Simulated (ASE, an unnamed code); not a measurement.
# Settings and their price: InAg3(100) slab (48 atoms)

The cell holds 48 atoms: 12 In and 36 Ag. Cell: a = 8.288 Å, b = 8.288 Å, c = 20.360 Å, α = 90.0°, β = 90.0°, γ = 90.0°. It derives from InAg3 (Cu3Au-type). Cu3Au-type InAg3 (cell 4.144, 4.144, 4.144, 90, 90, 90), (100) slab of 3 repeat layers, 2 x 2 surface cells, 10 Å of vacuum; every coordinate displaced by a Gaussian of 0.07 Å. Vacuum lies along c.

Geometry: as built.

Reference run: Kohn-Sham DFT, PBE, PAW (set soft_2), plane waves (unnamed code), cutoff 420 eV, k-mesh 2×2×1, fermi-dirac smearing of 0.1 eV.

* r.m.s. force component: 0.423 eV/Å
* spacing of highest filled and lowest empty level: 0.038 eV
* SCF cycles: 9
* time: 2.1 min on 4 threads of AMD EPYC 7R43, shared host

**Question.** The same geometry is run again with each of these changes. How far do the results move, and how long does each run take?
- cutoff 500 eV
- Γ point alone
- k-mesh 3×3×1
- support functions medium

Differences are against the plane-wave reference (Kohn-Sham DFT, PBE, PAW (set soft_2), plane waves), whose r.m.s. force component is 0.423 eV/Å. Energies are set beside the reference only for runs with its functional, potentials and electron count. Times are for 4 threads of AMD EPYC 7R43, shared host. The reference's time includes the DOS, ELF and grids, which some other runs skip.

```
                     run  Δ force, r.m.s. (meV/Å)  share of r.m.s. force (%)  Δ energy (meV/atom)  cycles     time  host memory (GiB)
               reference                        -                          -                    -       9  2.1 min                6.1
           cutoff 500 eV                     0.57                      0.135                -1.67       9  2.3 min                6.5
           Γ point alone                     94.3                       22.3                 -152      11     26 s                2.1
            k-mesh 3×3×1                     38.6                       9.13                0.582       9  3.7 min                4.8
support functions medium                    0.937                      0.222                -1.96      12  2.4 min                4.1
```

Among numerical settings the force difference runs from 0.57 meV/Å (cutoff 500 eV) to 94 meV/Å (Γ point alone). The tighter setting k-mesh 3×3×1 moves forces by 9.1 %, so the reference isn't converged in that respect. Differences between support functions and plane waves include what basis error the plane-wave run still has. 

[Logs are printed without paths, hosts, clocks, repeated set-up lines and the standing remarks that a program may print on its own settings, such as how far it seeks lower states.]

[Hosts, paths, dates, database ids (printed as entryN), source tags and the programs' standing remarks are cut or masked in the printed files.]
